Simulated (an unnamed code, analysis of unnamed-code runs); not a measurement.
Entries from a set of simulations; values are calculated unless marked as measured.

### GdClO (P4/nmm): a line between two O sites for an added hole

The cell holds 48 atoms: 16 Gd, 16 Cl and 16 O. Cell: a = 7.857 Å, b = 7.857 Å, c = 13.261 Å, α = 90.0°, β = 90.0°, γ = 90.0°. It derives from GdClO (space group P4/nmm). Nearest the centre at fractional (0.625, 0.375, 0.500): O47 at 1.32 Å, O36 at 1.40 Å, Gd25 at 1.92 Å, Gd44 at 1.92 Å, Cl34 at 2.79 Å, Cl39 at 2.86 Å, O35 at 3.05 Å, O23 at 3.06 Å. The cell carries charge +1.

- method: plane-wave PAW DFT, PBEsol+U; relaxation of all atoms of a supercell at fixed charge in a uniform background; PAW set soft_1 (and 3 further levels or steps)
- program: the unnamed code and analysis of the unnamed code runs 0.2.0
- settings of one run: cutoff 420 eV, 1×1×1 k-mesh, smearing width 0.01 eV, sites (46, 35), host order antiferromagnetic in the unit cell, high spin, PAW set soft 1, cell from the host's, relaxed in a run of its own, Hubbard terms Gd f U_eff 6 eV; O p U_eff 5 eV
- cost: 14 runs, 13 min in all on 4 threads of Arm Neoverse V2, shared host (the runs of this entry)
- notes: The cell carries charge +1 in a uniform background. The run is spin-polarised, with a total moment of 1.00 μB a cell (absolute 114.37). One k-point samples the zone, so gaps and level spacings can miss the band edges. A straight line need not be the lowest path, so the true barrier at this U can be lower, or higher if the ends can still break their symmetry. The magnetic order was assumed and need not be the ground state. The total moment is locked, so a carrier of the other spin direction was not tried. What this leaves open: sampling at the zone centre alone can move energies of charged and open-shell states by tenths of an eV or more in cells of this size; the images are only 7.9 Å apart; gap and trapping depend on the U chosen (Gd f 6.0 eV, O p 5.0 eV); spin–orbit coupling, which can matter with heavy atoms, is left out.
- barrier forward: 0.14 eV
- barrier backward: 0.14 eV
- distance of the two sites without the carrier: 2.78 Å
- carrier at the midpoint: shared

On this line the hole must cross 0.14 eV to hop 2.78 Å; both ends have the same energy within 0.005 eV. At the midpoint the lowest state found shares the carrier between both sites, and no finished start kept it on one. That fits an adiabatic hop but does not prove it, since self-interaction left by this U favours sharing too.

[Hosts, paths, dates, database ids (printed as entryN), source tags and the programs' standing remarks are cut or masked in the printed files.]
